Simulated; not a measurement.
# MgH2 (Pbcn): H_i (6-fold void), q = +1, part 2 of 2

Wanted: the geometry of H_i (6-fold void) at charge +1 in MgH2 (Pbcn), and the states that it brings. We take a cell of 24 host atoms with 1 H put in.

Plane-wave PAW DFT, PBEsol; relaxation and single points of a defect supercell at fixed charge in a uniform background.

So far. Step 2 (Geometry, PBEsol): Among the atoms that came to bonding distance: H11–H25 0.80 Å (from 1.96).

## Step 3: Single point on the relaxed structure

Level of this step: plane-wave PAW DFT, PBEsol; single point of a charged defect supercell on the structure relaxed with PBEsol; PAW set soft_1.

This run also reports how far each state near the gap is spread.

qp1.point/input.yaml

```yaml
crystal:
  checkpoint: "../qp1.relax.run"
  host: checkpoint
total_charge: 1
basis:
  ecutwfc: 420
  xc_grid: 2
hamiltonian:
  xc: pbesol
  pseudopotentials: { kind: paw, paw: { folder: soft_1 }, xc_functional: pbe }
kpoints:
  mp_grid: { grid: [2, 2, 2], shift: [0.5, 0.5, 0.5] }
scf:
  occupations: { method: fixed }
  max_iter: 100
output:
  forces: true
  eigenvalues: true
  charged_corrections:
    epsilon: [4.22, 4.33, 4.33]
    static_epsilon: [11.82, 11.39, 11.84]
    defect_position: [0.81216, 0.93784, 0.06216]
  eigenstates: { localisation: true }
  populations: true
  band_densities: [{ bands: [v1, v1] }, { bands: [c1, c1] }]
  write_density: true
  write_potential: true
  volumetric_format: npy
  elf: true
checkpoint:
  read: "../qp1.relax.run"
  write: "../qp1.point.run"
  compress: false
  write_wavefunctions: false
  write_every: 100000
```

Command:

```console
dft run input.yaml --threads 4 --pin off --max-ram 15073MiB --backend cpu --events-out ev --progress --plain --runs-dir out
```

Numbers of over 12 decimals in the logs are rounded to 6 here.

The log of the run:

```text
[...]
crystal.checkpoint: the structure is that of <dir>, a `relax` run, at its step 15: its result, under pbesol at a charge of 1 e; 25 atoms read, 0 with a starting moment; crystal.structure_sha256 for this input is
[...]
Crystal: 25 atoms, lattice volume = 236.293 Å³
Basis set: ecut = 420 eV, 4601 PW (Γ), exchange–correlation on 100×90×96 points (8 copies of the dense FFT grid, shifted against one another)
Bands: 73, of which v1, the nominal top of the filled ones, is band 48 counted from 1 (47 counted from 0)
Symmetry: 1 space group operations
[...]
k-points: 4 of 8 (time reversal used)
[...]
SCF iter   1: F=—  HF=-15570.281109 eV  |F-HF|=—  |Δ(HF+E_count)|=         —  Δρ=2.78e-6  dr2=2.14e-8  ethr=7.04e-11  ⟨swp⟩=3.0  Hψ=694  notcnv=0
[...]
SCF iter   2: F=-15570.281109 eV  HF=-15570.281109 eV  |F-HF|=4.12e-9  |Δ(HF+E_count)|=   6.33e-9  Δρ=1.74e-6  dr2=8.54e-9  ethr=2.23e-11  ⟨swp⟩=7.0  Hψ=1156  notcnv=0
SCF 1 converged in 2 iterations: F = -15570.281109 eV  dr2 = 8.54e-9
[...]
SCF converged after 2 iterations
Free energy (F): -15570.281109 eV
[...]
Internal energy: -15570.281109 eV  (E = F + TS)
E sigma→0 (E₀):  -15570.281109 eV
Fermi energy:    2.214337 eV
[...]
--- Forces (eV/Å), atoms counted from 1 ---
  atom   1  Mg    -0.00029883     0.00000874    -0.00039933
  atom   2  Mg    -0.00224923    -0.00038332    -0.00031119
  [... 4 atoms left out ...]
  atom   7  Mg     0.00142199    -0.00047368     0.00082399
  [... 2 atoms left out ...]
  atom  10  H     -0.00083572     0.00241969     0.00023015
  atom  11  H      0.00026980     0.00071443     0.00047201
  [... 2 atoms left out ...]
  atom  14  H      0.00052111    -0.00014932     0.00095498
  [... 1 atom left out ...]
  atom  16  H      0.00053393    -0.00018623    -0.00081439
  atom  17  H      0.00061387     0.00027687    -0.00160850
  [... 6 atoms left out ...]
  atom  24  H      0.00030627     0.00012158    -0.00148522
  atom  25  H     -0.00052553    -0.00144475    -0.00062070
  max |Σ_I F_I| component: 2.17e-5 eV/Å
[...]
F Makov-Payne    = n/a  (the rows are of the electrons' constant alone; dft place-levels tells what screens the charge)
[...]
--- Band table (eV) ---
[...]
[... further k-points left out ...]
--- Löwdin populations: 25 sites ---
  site symbol       q [e]
     0     Mg      8.5613
     1     Mg      8.5523
  [... 4 atoms left out ...]
     6     Mg      8.5604
  [... 2 atoms left out ...]
     9      H      1.6500
    10      H      0.9903
  [... 2 atoms left out ...]
    13      H      1.6547
  [... 1 atom left out ...]
    15      H      1.6592
    16      H      1.6552
  [... 6 atoms left out ...]
    23      H      1.6551
    24      H      1.0518
  spilling = 0.006866 (of n_electrons = 96.000000)
--- Band densities, each state counted as filled ---
  window                                       electrons  max residual (eV)  cut levels
  bands: [v1, v1]                               2.000000             2.6e-9           0
  bands: [c1, c1]                               2.000000             5.2e-5           0
```

Wall time 1.5 s (4 threads of Arm Neoverse V2, shared host); peak memory 0.57 GiB; 5 s of CPU time.

States next to the filling edge at the first k-point, on the run's own zero (eigenstates.tsv). The participation number counts the atoms that a state is spread over, of 25; bands count from 0.

```
spin  band  energy (eV)  occupation  participation  largest share on  share
both    42        0.675        2.00           14.0               H20   0.12
both    43        0.808        2.00           15.1               H16   0.13
both    44        1.100        2.00           14.1               H17   0.13
both    45        1.663        2.00           12.0               H17   0.17
both    46        1.853        2.00           11.6               H14   0.17
both    47        2.171        2.00           11.4               H19   0.15
both    48        6.261        0.00           20.6               H11   0.09
both    49        6.551        0.00           23.0               H24   0.06
both    50        7.136        0.00           20.5               H25   0.09
both    51        7.534        0.00           21.1               H21   0.07
both    52        7.975        0.00           22.6               H25   0.07
```

Under PBEsol at the first k-point of a 2×2×2 shifted mesh, the highest filled state is spread over 11 of 25 atoms, and the lowest empty one, 4.09 eV above it, is spread over 21 of 25 atoms.

Valence electrons by atom (Löwdin), nearest atoms first, with the excess over far atoms of the same element, which can also hold differences between inequivalent host sites (the log counts sites from 0):

```
atom  distance from the centre (Å)  electrons  excess
 H25                          1.54      1.052  -0.602
 H14                          1.85      1.655   0.001
 H24                          1.93      1.655   0.001
 H10                          1.97      1.650  -0.004
 H17                          1.98      1.655   0.001
 H16                          2.01      1.659   0.005
 Mg1                          2.29      8.561  -0.001
 H11                          2.31      0.990  -0.664
```

Smooth density of the highest filled band in the ac plane at fractional y = 0.938, through the centre, with atoms of H within 0.45 Å of it.

Values in Å⁻³, 10 rows by 16 columns, each cell a mean:
```
0.01 0.01 0.01 0.00 0.00 0.00 0.01 0.04 0.05 0.02 0.00 0.00 0.00 0.00 0.00 0.00
0.00 0.00 0.01 0.01 0.00 0.00 0.01 0.03 0.09 0.06 0.02 0.00 0.00 0.01 0.02 0.01
0.01 0.00 0.00 0.00 0.00 0.00 0.00 0.01 0.01 0.02 0.01 0.01 0.00 0.01 0.02 0.02
0.01 0.00 0.00 0.00 0.00 0.00 0.01 0.00 0.00 0.00 0.00 0.00 0.00 0.00 0.00 0.01
0.00 0.00 0.00 0.00 0.01 0.00 0.00 0.00 0.00 0.01 0.01 0.00 0.00 0.00 0.00 0.00
0.01 0.01 0.01 0.00 0.00 0.00 0.00 0.00 0.00 0.01 0.03 0.03 0.01 0.00 0.00 0.01
0.03 0.07 0.09 0.02 0.00 0.00 0.00 0.00 0.00 0.00 0.02 0.04 0.03 0.01 0.00 0.01
0.01 0.06 0.16 0.09 0.03 0.01 0.00 0.00 0.00 0.00 0.00 0.01 0.01 0.01 0.00 0.00
0.00 0.01 0.02 0.03 0.02 0.01 0.00 0.00 0.00 0.00 0.00 0.00 0.00 0.00 0.00 0.00
0.01 0.01 0.00 0.00 0.00 0.00 0.01 0.01 0.01 0.00 0.00 0.00 0.00 0.00 0.00 0.00
```
Columns run along a (7.3 Å), rows up along c (7.0 Å). Atoms in or near the plane, at fractional coordinates: H at (0.14, 0.27), H at (0.53, 0.88), H at (0.71, 0.40).

Smooth density of the lowest empty band in the ac plane at fractional y = 0.938, through the centre, with atoms of H within 0.45 Å of it.

Values in units of 1e-2 Å⁻³, 10 rows by 16 columns, each cell a mean:
```
0.3 0.2 0.3 0.3 0.3 0.3 0.3 0.4 0.7 1.1 1.8 2.4 2.3 1.6 0.9 0.5
0.3 0.5 0.6 0.7 0.6 0.4 0.3 0.3 0.5 0.5 0.6 0.7 0.8 0.7 0.5 0.3
1.0 1.0 1.0 1.1 1.0 0.7 0.5 0.5 0.6 0.6 0.5 0.3 0.2 0.3 0.6 0.9
1.2 1.2 1.1 1.0 0.8 0.7 0.6 0.7 1.0 1.1 0.9 0.6 0.4 0.4 0.6 1.0
0.7 0.7 0.7 0.6 0.5 0.5 0.6 0.8 1.0 1.3 1.2 0.9 0.7 0.6 0.6 0.7
0.5 0.4 0.2 0.3 0.5 0.6 0.7 0.7 0.8 0.9 1.1 0.9 0.7 0.6 0.7 0.7
0.8 0.7 0.5 0.3 0.7 1.0 1.1 1.0 0.9 0.9 0.8 0.6 0.5 0.6 0.8 0.8
0.8 0.8 1.1 0.8 0.9 1.2 1.3 1.2 1.5 2.1 2.1 1.6 1.2 0.9 0.9 0.9
0.6 0.4 0.3 0.4 0.6 0.9 1.0 1.0 1.7 3.7 4.7 3.7 2.5 1.7 1.2 0.8
0.4 0.2 0.2 0.2 0.3 0.4 0.6 0.7 1.1 2.5 4.2 4.3 3.2 2.1 1.2 0.7
```
Columns run along a (7.3 Å), rows up along c (7.0 Å). Atoms in or near the plane, at fractional coordinates: H at (0.14, 0.27), H at (0.53, 0.88), H at (0.71, 0.40).

ELF in the ac plane at fractional y = 0.938, through the centre, with atoms of H within 0.45 Å of it. It is the smooth field of the valence electrons, not physical close to the nuclei.

Values in units of 1e-1, 10 rows by 16 columns, each cell a mean:
```
 2.9  5.7  5.4  2.2  0.7  2.4  8.6  9.9  9.8  7.5  2.4  1.0  2.5  3.9  2.6  1.2
 2.2  2.6  3.8  2.6  1.0  0.8  4.2  9.0  9.9  9.9  7.5  2.2  4.9  9.2  9.1  6.3
 6.6  1.9  0.9  1.1  1.2  0.7  0.5  1.8  5.8  8.5  8.1  3.3  2.2  7.5  9.6  9.5
 5.9  2.3  0.8  0.9  1.3  1.6  1.0  0.5  0.7  1.6  1.9  1.1  0.5  1.5  4.6  6.7
 1.0  0.7  0.6  1.4  2.0  1.5  1.4  1.3  2.2  5.1  5.9  3.7  1.1  0.3  0.4  0.7
 5.8  5.5  3.4  1.4  1.9  2.1  1.1  0.8  2.7  8.2  9.9  9.8  7.8  2.4  0.8  2.8
 9.2  9.9  9.8  7.7  3.0  0.9  0.7  0.6  0.7  3.7  8.7  9.9  9.8  7.0  1.7  3.3
 5.2  9.4 10.0 10.0  8.4  2.2  0.5  1.7  3.4  2.3  1.8  5.1  7.2  5.7  1.9  1.0
 0.9  3.1  6.6  8.4  7.3  2.9  0.7  0.9  3.3  5.3  2.9  0.7  0.7  0.9  0.6  0.6
 2.0  2.2  1.4  1.3  1.3  1.7  4.3  5.1  3.2  1.7  1.4  0.7  0.4  0.3  0.4  0.9
```
Columns run along a (7.3 Å), rows up along c (7.0 Å). Atoms in or near the plane, at fractional coordinates: H at (0.14, 0.27), H at (0.53, 0.88), H at (0.71, 0.40).

## Step 4: A series in cutoff

qp1.s0/input.yaml

```yaml
crystal:
  checkpoint: "../qp1.relax.run"
  host: checkpoint
total_charge: 1
basis:
  ecutwfc: 300
  xc_grid: 2
hamiltonian:
  xc: pbesol
  pseudopotentials: { kind: paw, paw: { folder: soft_1 }, xc_functional: pbe }
kpoints:
  mp_grid: { grid: [2, 2, 2], shift: [0.5, 0.5, 0.5] }
scf:
  occupations: { method: fixed }
  max_iter: 100
output:
  forces: true
  eigenvalues: true
  charged_corrections:
    epsilon: [4.22, 4.33, 4.33]
    static_epsilon: [11.82, 11.39, 11.84]
    defect_position: [0.81216, 0.93784, 0.06216]
checkpoint:
  write: "../qp1.s0.run"
  compress: false
  write_wavefunctions: false
  write_every: 100000
```

Single points on the same structure, on Arm Neoverse V2, shared host:

```csv
setting,threads,energy less the last (eV),largest force (eV/Å),SCF cycles,time,peak memory (GiB)
300,4,0.5494,0.009,7,1.2 s,0.44
380,4,0.0569,0.004,7,1.6 s,0.52
460,4,0.0089,0.003,7,1.9 s,0.62
600,4,0.0021,0.003,7,2.9 s,0.79
700,4,0.0010,0.003,7,3.6 s,0.93
800,4,0.0000,0.003,7,4.4 s,1.1
```

## Step 5: What came out

| Quantity | Value |
| --- | --- |
| charge | +1 |
| total moment | none, the run has no spin polarisation |
| energy gained in the first finished relaxation of this state as set up | 2.15 eV, from the start as set up |
| largest displacement from the places given at the start | 1.54 Å |
| neighbours of H25 | H 0.80, Mg 2.07, Mg 2.23, Mg 2.24, H 2.27, H 2.43, H 2.46 Å |
| highest filled state at the first k-point | spread over 11 of 25 atoms |
| lowest empty state at the first k-point | 4.09 eV above it, spread over 21 of 25 atoms |

What this shows: At charge +1 the cell relaxes by 2.15 eV from its start (a figure that depends in part on that start) in its first finished relaxation; after the last one (PBEsol) atoms stand up to 1.54 Å from the places given at the start; at the first k-point the highest filled state is spread over 11 of 25 atoms and the lowest empty one lies 4.09 eV above it. The energy fell by 2.148 eV from the randomly displaced start; against the sites as typed, H25 ends farthest off, by 1.54 Å, once the mean shift is taken out. H25 ends 1.54 Å from where it was put, so the defect's name tells the start alone. Limits: the images are only 6.6 Å apart; PBEsol makes the gap too small and tends to spread out bound carriers.

[Logs are printed without paths, hosts, clocks, repeated set-up lines and the standing remarks that a program may print on its own settings, such as how far it seeks lower states.]

[Hosts, paths, dates, database ids (printed as entryN), source tags and the programs' standing remarks are cut or masked in the printed files.]

[A defect's name tells the site on which it was built; relaxed atoms can leave that site.]

[For some hosts the program warned that the k-mesh of the response run may be too coarse for force constants and the static dielectric constant; such warnings are not shown here.]
